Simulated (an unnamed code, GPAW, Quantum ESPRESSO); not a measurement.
# Simulated XPS, UPS and emission spectra of AuCu3, part 5 of 8

Wanted: projected DOS of AuCu3, weighted into photoemission and X-ray emission spectra, at several levels of theory.

unnamed code, Quantum ESPRESSO 7.5 and GPAW 26.7.0; DFT, PBE, plane-wave PAW, default files, scalar-relativistic (the session's first sound run).

So far. Step 4 (With PBEsol): Of the bands kept, 3 cross the Fermi level on this path. Step 5 (Quantum ESPRESSO: self-consistent run): The run ends at a pressure of 4.82 GPa.

## 7. Projected DOS and spectra

Level of this step: DFT, PBE, plane waves, ultrasoft GBRV pseudopotentials, scalar-relativistic (Quantum ESPRESSO).

projwfc.x splits the states by atom and shell, which the spectra need, since each shell has its own cross section.

The input, projwfc.in:

```
&projwfc
  prefix = 'pes'
  outdir = './tmp'
  filpdos = 'pes'
  ngauss = 0
  degauss = 0.00735
  DeltaE = 0.05
  Emin = -13.85
  Emax = 28.15
/
```

Started as:

```console
OMP_NUM_THREADS=1 mpirun -n 4 projwfc.x -nk 4 -in projwfc.in > projwfc.out
```

The log of the run:

```text
[banner, memory and clock lines left out]
Program PROJWFC v.7.5 starts

          URL

     ./tmp/pes.save/

     IMPORTANT: XC functional enforced from input :
     Exchange-correlation= PBE
                           (   1   4   3   4   0   0   0)
     Any further DFT definition will be discarded
     Please, verify this is what you really want

     G-vector sticks info

     Check: negative core charge=   -0.000010

     Gaussian broadening (read from input): ngauss,degauss=   0    0.007350

     Calling projwave ....

  Problem Sizes
  natomwfc =           48
  nbnd     =           46
  nkstot   =          120
  npwx     =         1523
  nkb      =           79

     Atomic states used for projection
     (read from pseudopotential files):

     state #   1: atom   1 (Au ), wfc  1 (l=2 m= 1)
     state #   2: atom   1 (Au ), wfc  1 (l=2 m= 2)
     state #   3: atom   1 (Au ), wfc  1 (l=2 m= 3)
     state #   4: atom   1 (Au ), wfc  1 (l=2 m= 4)
     state #   5: atom   1 (Au ), wfc  1 (l=2 m= 5)
     state #   6: atom   1 (Au ), wfc  2 (l=0 m= 1)
     state #   7: atom   1 (Au ), wfc  3 (l=1 m= 1)
     state #   8: atom   1 (Au ), wfc  3 (l=1 m= 2)
     state #   9: atom   1 (Au ), wfc  3 (l=1 m= 3)
     state #  10: atom   2 (Cu ), wfc  1 (l=0 m= 1)
     state #  11: atom   2 (Cu ), wfc  2 (l=1 m= 1)
     state #  12: atom   2 (Cu ), wfc  2 (l=1 m= 2)
     state #  13: atom   2 (Cu ), wfc  2 (l=1 m= 3)
     state #  14: atom   2 (Cu ), wfc  3 (l=2 m= 1)
     state #  15: atom   2 (Cu ), wfc  3 (l=2 m= 2)
     state #  16: atom   2 (Cu ), wfc  3 (l=2 m= 3)
     state #  17: atom   2 (Cu ), wfc  3 (l=2 m= 4)
     state #  18: atom   2 (Cu ), wfc  3 (l=2 m= 5)
     state #  19: atom   2 (Cu ), wfc  4 (l=0 m= 1)
     state #  20: atom   2 (Cu ), wfc  5 (l=1 m= 1)
     state #  21: atom   2 (Cu ), wfc  5 (l=1 m= 2)
     state #  22: atom   2 (Cu ), wfc  5 (l=1 m= 3)
     state #  23: atom   3 (Cu ), wfc  1 (l=0 m= 1)
     state #  24: atom   3 (Cu ), wfc  2 (l=1 m= 1)
     state #  25: atom   3 (Cu ), wfc  2 (l=1 m= 2)
[...]
state #  41: atom   4 (Cu ), wfc  3 (l=2 m= 2)
     state #  42: atom   4 (Cu ), wfc  3 (l=2 m= 3)
     state #  43: atom   4 (Cu ), wfc  3 (l=2 m= 4)
     state #  44: atom   4 (Cu ), wfc  3 (l=2 m= 5)
     state #  45: atom   4 (Cu ), wfc  4 (l=0 m= 1)
     state #  46: atom   4 (Cu ), wfc  5 (l=1 m= 1)
     state #  47: atom   4 (Cu ), wfc  5 (l=1 m= 2)
     state #  48: atom   4 (Cu ), wfc  5 (l=1 m= 3)

 k =   0.0000000000  0.0000000000  0.0000000000
==== e(   1) =   -96.30021 eV ====
     psi = 0.325*[#  10]+0.325*[#  23]+0.325*[#  36]+0.021*[#   6]
    |psi|^2 = 1.000
==== e(   2) =   -96.29180 eV ====
     psi = 0.332*[#  10]+0.332*[#  23]+0.332*[#  36]
    |psi|^2 = 1.000
==== e(   3) =   -96.29180 eV ====
     psi = 0.332*[#  10]+0.332*[#  23]+0.332*[#  36]
    |psi|^2 = 1.000
==== e(   4) =   -53.71861 eV ====
     psi = 0.131*[#  11]+0.131*[#  26]+0.131*[#  38]+0.101*[#  12]+0.101*[#  13]
          +0.101*[#  24]+0.101*[#  25]+0.101*[#  37]+0.101*[#  39]
    |psi|^2 = 1.000
==== e(   5) =   -53.71861 eV ====
     psi = 0.131*[#  11]+0.131*[#  26]+0.131*[#  38]+0.101*[#  12]+0.101*[#  13]
          +0.101*[#  24]+0.101*[#  25]+0.101*[#  37]+0.101*[#  39]
    |psi|^2 = 1.000
==== e(   6) =   -53.71861 eV ====
     psi = 0.131*[#  11]+0.131*[#  26]+0.131*[#  38]+0.101*[#  12]+0.101*[#  13]
          +0.101*[#  24]+0.101*[#  25]+0.101*[#  37]+0.101*[#  39]
    |psi|^2 = 1.000
==== e(   7) =   -53.69243 eV ====
     psi = 0.167*[#  12]+0.167*[#  13]+0.167*[#  24]+0.167*[#  25]+0.167*[#  37]
          +0.167*[#  39]
    |psi|^2 = 1.000
==== e(   8) =   -53.69243 eV ====
     psi = 0.167*[#  12]+0.167*[#  13]+0.167*[#  24]+0.167*[#  25]+0.167*[#  37]
          +0.167*[#  39]
    |psi|^2 = 1.000
==== e(   9) =   -53.69243 eV ====
     psi = 0.167*[#  12]+0.167*[#  13]+0.167*[#  24]+0.167*[#  25]+0.167*[#  37]
          +0.167*[#  39]
    |psi|^2 = 1.000
==== e(  10) =   -53.66834 eV ====
     psi = 0.202*[#  11]+0.202*[#  26]+0.202*[#  38]+0.065*[#  12]+0.065*[#  13]
          +0.065*[#  24]+0.065*[#  25]+0.065*[#  37]+0.065*[#  39]
    |psi|^2 = 1.000
==== e(  11) =   -53.66834 eV ====
     psi = 0.202*[#  11]+0.202*[#  26]+0.202*[#  38]+0.065*[#  12]+0.065*[#  13]
          +0.065*[#  24]+0.065*[#  25]+0.065*[#  37]+0.065*[#  39]
    |psi|^2 = 1.000
==== e(  12) =   -53.66834 eV ====
     psi = 0.202*[#  11]+0.202*[#  26]+0.202*[#  38]+0.065*[#  12]+0.065*[#  13]
          +0.065*[#  24]+0.065*[#  25]+0.065*[#  37]+0.065*[#  39]
    |psi|^2 = 1.000
==== e(  13) =     6.36728 eV ====
     psi = 0.424*[#   6]+0.185*[#  19]+0.185*[#  32]+0.185*[#  45]+0.006*[#  10]
          +0.006*[#  23]+0.006*[#  36]
    |psi|^2 = 1.000
==== e(  14) =     9.63793 eV ====
     psi = 0.346*[#   1]+0.346*[#   4]+0.065*[#  17]+0.052*[#  27]+0.052*[#  40]
          +0.025*[#  30]+0.025*[#  43]+0.023*[#  19]+0.023*[#  32]+0.023*[#  45]
          +0.012*[#  14]
    |psi|^2 = 0.994
==== e(  15) =     9.63793 eV ====
     psi = 0.346*[#   1]+0.346*[#   4]+0.065*[#  17]+0.052*[#  27]+0.052*[#  40]
          +0.025*[#  30]+0.025*[#  43]+0.023*[#  19]+0.023*[#  32]+0.023*[#  45]
          +0.012*[#  14]
    |psi|^2 = 0.994
==== e(  16) =    10.48003 eV ====
     psi = 0.221*[#   2]+0.221*[#   3]+0.221*[#   5]+0.070*[#  18]+0.070*[#  28]
          +0.070*[#  42]+0.020*[#  15]+0.020*[#  16]+0.020*[#  29]+0.020*[#  31]
          +0.020*[#  41]+0.020*[#  44]
    |psi|^2 = 0.993
[...]
psi = 0.221*[#   2]+0.221*[#   3]+0.221*[#   5]+0.070*[#  18]+0.070*[#  28]
          +0.070*[#  42]+0.020*[#  15]+0.020*[#  16]+0.020*[#  29]+0.020*[#  31]
          +0.020*[#  41]+0.020*[#  44]
[...]
psi = 0.221*[#   2]+0.221*[#   3]+0.221*[#   5]+0.070*[#  18]+0.070*[#  28]
          +0.070*[#  42]+0.020*[#  15]+0.020*[#  16]+0.020*[#  29]+0.020*[#  31]
          +0.020*[#  41]+0.020*[#  44]
[...]
psi = 0.281*[#  14]+0.211*[#  30]+0.211*[#  43]+0.070*[#  27]+0.070*[#  40]
          +0.058*[#   6]+0.024*[#  19]+0.024*[#  32]+0.024*[#  45]
[...]
+0.143*[#  44]+0.027*[#   2]+0.027*[#   3]+0.027*[#   5]+0.015*[#  18]
          +0.015*[#  28]+0.015*[#  42]
[...]
+0.143*[#  44]+0.027*[#   2]+0.027*[#   3]+0.027*[#   5]+0.015*[#  18]
          +0.015*[#  28]+0.015*[#  42]
[...]
+0.143*[#  44]+0.027*[#   2]+0.027*[#   3]+0.027*[#   5]+0.015*[#  18]
          +0.015*[#  28]+0.015*[#  42]
[...]
+0.074*[#  14]+0.060*[#   1]+0.060*[#   4]+0.001*[#  19]+0.001*[#  32]
          +0.001*[#  45]
[...]
+0.015*[#  17]+0.012*[#  27]+0.012*[#  40]+0.005*[#  30]+0.005*[#  43]
          +0.001*[#  14]
[...]
+0.015*[#  17]+0.012*[#  27]+0.012*[#  40]+0.005*[#  30]+0.005*[#  43]
          +0.001*[#  14]
[...]
+0.162*[#  48]
[...]
+0.009*[#  46]+0.009*[#  48]
[...]
+0.009*[#  46]+0.009*[#  48]
[...]
+0.009*[#  46]+0.009*[#  48]
[...]
+0.003*[#  44]+0.001*[#  18]+0.001*[#  28]+0.001*[#  42]
[...]
k =   0.0000000000  0.0000000000  0.0714285714
[...]
+0.003*[#   8]+0.003*[#   9]
[...]
psi = 0.332*[#  10]+0.332*[#  23]+0.332*[#  36]
[...]
psi = 0.332*[#  10]+0.332*[#  23]+0.332*[#  36]
[...]
+0.101*[#  24]+0.101*[#  25]+0.101*[#  37]+0.101*[#  39]
[...]
+0.101*[#  24]+0.101*[#  25]+0.101*[#  37]+0.101*[#  39]
[...]
+0.101*[#  24]+0.101*[#  25]+0.101*[#  37]+0.101*[#  39]
[...]
+0.065*[#  24]+0.065*[#  25]+0.065*[#  37]+0.065*[#  39]
[...]
+0.065*[#  24]+0.065*[#  25]+0.065*[#  37]+0.065*[#  39]
[...]
+0.065*[#  24]+0.065*[#  25]+0.065*[#  37]+0.065*[#  39]
[...]
+0.003*[#  48]+0.002*[#  20]+0.002*[#  35]+0.002*[#  47]
[...]
+0.019*[#  41]+0.019*[#  44]
[...]
+0.010*[#  14]+0.003*[#   1]+0.003*[#   4]
[...]
+0.073*[#   1]+0.073*[#   4]+0.034*[#  17]
[...]
+0.070*[#   1]+0.070*[#   4]+0.048*[#  17]
[...]
+0.004*[#   4]+0.003*[#  27]+0.003*[#  40]+0.002*[#  17]
[...]
k =   0.0000000000  0.0000000000  0.1428571429
[...]
psi = 0.331*[#  10]+0.331*[#  23]+0.331*[#  36]
[...]
psi = 0.332*[#  10]+0.332*[#  23]+0.332*[#  36]
[...]
+0.070*[#  14]+0.061*[#   1]+0.061*[#   4]
[...]
+0.065*[#  14]+0.015*[#   1]+0.015*[#   4]
[...]
+0.069*[#   1]+0.069*[#   4]+0.026*[#  17]
[...]
+0.111*[#  17]+0.053*[#   1]+0.053*[#   4]
[...]
k =   0.0000000000  0.0000000000  0.2142857143
[...]
psi = 0.330*[#  10]+0.330*[#  23]+0.330*[#  36]
[...]
psi = 0.332*[#  10]+0.332*[#  23]+0.332*[#  36]
[...]
+0.064*[#   1]+0.064*[#   4]+0.063*[#  14]
[...]
+0.148*[#  17]+0.043*[#   1]+0.043*[#   4]
[...]
k =   0.0000000000  0.0000000000  0.2857142857
[...]
+0.001*[#  19]+0.001*[#  32]+0.001*[#  45]
[...]
psi = 0.332*[#  10]+0.332*[#  23]+0.332*[#  36]
[...]
+0.148*[#  14]+0.037*[#   1]+0.037*[#   4]
[...]
+0.001*[#   2]+0.001*[#   3]+0.001*[#   5]
[...]
+0.001*[#   2]+0.001*[#   3]+0.001*[#   5]
[...]
k =   0.0000000000  0.0000000000  0.3571428571
[...]
+0.002*[#  32]+0.002*[#  45]+0.001*[#   6]
[...]
psi = 0.332*[#  10]+0.332*[#  23]+0.332*[#  36]
[...]
k =   0.0000000000  0.0000000000  0.4285714286
[...]
psi = 0.333*[#  10]+0.333*[#  23]+0.333*[#  36]
[...]
k =   0.0000000000  0.0000000000 -0.5000000000
[...]
psi = 0.333*[#  10]+0.333*[#  23]+0.333*[#  36]
[...]
psi = 0.333*[#  11]+0.333*[#  26]+0.333*[#  38]
[...]
+0.012*[#   8]+0.012*[#   9]+0.011*[#  21]+0.011*[#  22]+0.011*[
[... cut ...]
#  12]+0.163*[#  13]+0.163*[#  24]+0.163*[#  25]+0.163*[#  37]
[...]
+0.003*[#  28]+0.003*[#  42]
[...]
+0.002*[#   9]+0.001*[#   2]+0.001*[#   3]+0.001*[#   5]
[...]
+0.051*[#  43]+0.001*[#  14]
[...]
+0.003*[#  32]+0.003*[#  45]+0.002*[#   6]
[...]
+0.001*[#   1]+0.001*[#   4]
[...]
+0.002*[#   3]+0.002*[#   5]
[...]
+0.002*[#   2]+0.002*[#   3]+0.002*[#   5]
[...]
+0.027*[#  41]+0.027*[#  44]+0.026*[#  27]+0.026*[#  40]
[...]
+0.014*[#  45]+0.014*[#  30]+0.014*[#  43]+0.007*[#  14]
[...]
+0.011*[#   3]+0.011*[#   5]
[...]
+0.004*[#  20]+0.004*[#  35]+0.004*[#  47]
[...]
+0.002*[#   7]+0.002*[#   8]+0.002*[#   9]
[...]
+0.005*[#  47]
[...]
+0.001*[#   7]+0.001*[#   8]+0.001*[#   9]
[...]
+0.002*[#  17]+0.002*[#  27]+0.002*[#  40]
[...]
+0.001*[#  17]+0.001*[#  27]+0.001*[#  40]
[...]
+0.001*[#  14]
[...]
+0.002*[#   6]
[...]
+0.002*[#  32]+0.002*[#  45]
[...]
k =   0.3571428571  0.4285714286 -0.5000000000
[...]
+0.002*[#   9]
[...]
+0.002*[#   9]
[...]
psi = 0.331*[#  10]+0.331*[#  23]+0.331*[#  36]
[...]
+0.002*[#  37]+0.002*[#  39]
[...]
+0.166*[#  39]+0.001*[#   7]+0.001*[#   8]+0.001*[#   9]
[...]
+0.166*[#  39]+0.001*[#   7]+0.001*[#   8]+0.001*[#   9]
[...]
+0.164*[#  39]+0.004*[#  11]+0.004*[#  26]+0.004*[#  38]+0.001*[#   7]
          +0.001*[#   8]+0.001*[#   9]
    |psi|^2 = 1.000
==== e(   8) =   -53.67815 eV ====
     psi = 0.159*[#  12]+0.159*[#  13]+0.159*[#  24]+0.159*[#  25]+0.159*[#  37]
          +0.159*[#  39]+0.015*[#  11]+0.015*[#  26]+0.015*[#  38]
    |psi|^2 = 1.000
==== e(   9) =   -53.67734 eV ====
     psi = 0.166*[#  12]+0.166*[#  13]+0.166*[#  24]+0.166*[#  25]+0.166*[#  37]
          +0.166*[#  39]
    |psi|^2 = 1.000
==== e(  10) =   -53.67580 eV ====
     psi = 0.166*[#  12]+0.166*[#  13]+0.166*[#  24]+0.166*[#  25]+0.166*[#  37]
          +0.166*[#  39]
    |psi|^2 = 1.000
==== e(  11) =   -53.67038 eV ====
     psi = 0.320*[#  11]+0.320*[#  26]+0.320*[#  38]+0.007*[#  12]+0.007*[#  13]
          +0.007*[#  24]+0.007*[#  25]+0.007*[#  37]+0.007*[#  39]
    |psi|^2 = 1.000
==== e(  12) =   -53.66828 eV ====
     psi = 0.330*[#  11]+0.330*[#  26]+0.330*[#  38]+0.001*[#  12]+0.001*[#  13]
          +0.001*[#  24]+0.001*[#  25]+0.001*[#  37]+0.001*[#  39]
    |psi|^2 = 1.000
==== e(  13) =     9.61204 eV ====
     psi = 0.208*[#   2]+0.208*[#   3]+0.208*[#   5]+0.059*[#  19]+0.059*[#  32]
          +0.059*[#  45]+0.022*[#  15]+0.022*[#  16]+0.022*[#  29]+0.022*[#  31]
          +0.022*[#  41]+0.022*[#  44]+0.013*[#  20]+0.013*[#  35]+0.013*[#  47]
          +0.003*[#   7]+0.003*[#   8]+0.003*[#   9]+0.004*[#  14]+0.003*[#  30]
          +0.003*[#  43]
    |psi|^2 = 0.998
==== e(  14) =     9.74077 eV ====
     psi = 0.203*[#   2]+0.203*[#   3]+0.203*[#   5]+0.055*[#  19]+0.055*[#  32]
          +0.055*[#  45]+0.026*[#  15]+0.026*[#  16]+0.026*[#  29]+0.026*[#  31]
          +0.026*[#  41]+0.026*[#  44]+0.006*[#   6]+0.005*[#   7]+0.005*[#   8]
          +0.005*[#   9]+0.004*[#  14]+0.003*[#  21]+0.003*[#  22]+0.003*[#  33]
          +0.003*[#  34]+0.003*[#  46]+0.003*[#  48]+0.003*[#  30]+0.003*[#  43]
          +0.002*[#  18]+0.002*[#  28]+0.002*[#  42]
    |psi|^2 = 0.998
==== e(  15) =     9.74192 eV ====
     psi = 0.213*[#   2]+0.213*[#   3]+0.213*[#   5]+0.053*[#  19]+0.053*[#  32]
```

This step gave:

* share of occupied states in no projected shell: 0.006 of the occupied states in the window
* DOS at the Fermi level: 1.057 states/eV/cell

Maxima picked by a test of local sharpness, so broad peaks and shoulders can be missing; peaks within 0.45 eV of a curve's cut are left out. Valence peaks, by row:

```
photon energy (eV)  binding energy (eV)  height (% of the maximum within 13 eV)  main shell  its share (%)
              21.2                5.396                                     100       Au 5d          91.93
              21.2                2.946                                   80.52       Cu 3d          77.42
              21.2                1.746                                   97.91       Cu 3d          73.12
               150                5.396                                   12.59       Cu 3d          82.95
               150                2.946                                   86.27       Cu 3d          99.47
               150                1.796                                     100       Cu 3d           99.4
              1487                5.396                                   88.87       Au 5d          89.77
              1487                2.946                                   83.05       Cu 3d          80.74
              1487                1.796                                     100       Cu 3d          77.68
              5950                5.396                                     100       Au 5d          97.09
              5950                3.046                                   29.84       Au 5d          63.74
              5950                1.746                                   39.35       Au 5d          70.13
              8048                5.396                                     100       Au 5d          97.04
              8048                3.046                                    26.9       Au 5d          70.68
              8048                1.746                                   35.72       Au 5d          77.21
```

Spectra as before, but with a recipe of its own (widths, and in some runs the light), which changes peak heights and what is resolved: Gaussian 0.2 eV, Lorentzian 0.1 eV plus 0.08 times the binding energy, linear light, analyser at 54.7°, Fermi edge at 300 K; some photon energies differ too.

(Part 5 of 8 ends here.)

[Logs are printed without paths, hosts, clocks, repeated set-up lines and the standing remarks that a program may print on its own settings, such as how far it seeks lower states.]

[Hosts, paths, dates, database ids (printed as entryN), source tags and the programs' standing remarks are cut or masked in the printed files.]

[Maps of the electrostatic potential energy from the unnamed code leave out the sawtooth potential of an applied field or a dipole correction, so their vacuum need not be flat; work functions include it.]

[Peak lists hold at most the 14 tallest peaks of each spectrum; further lines can be left out.]
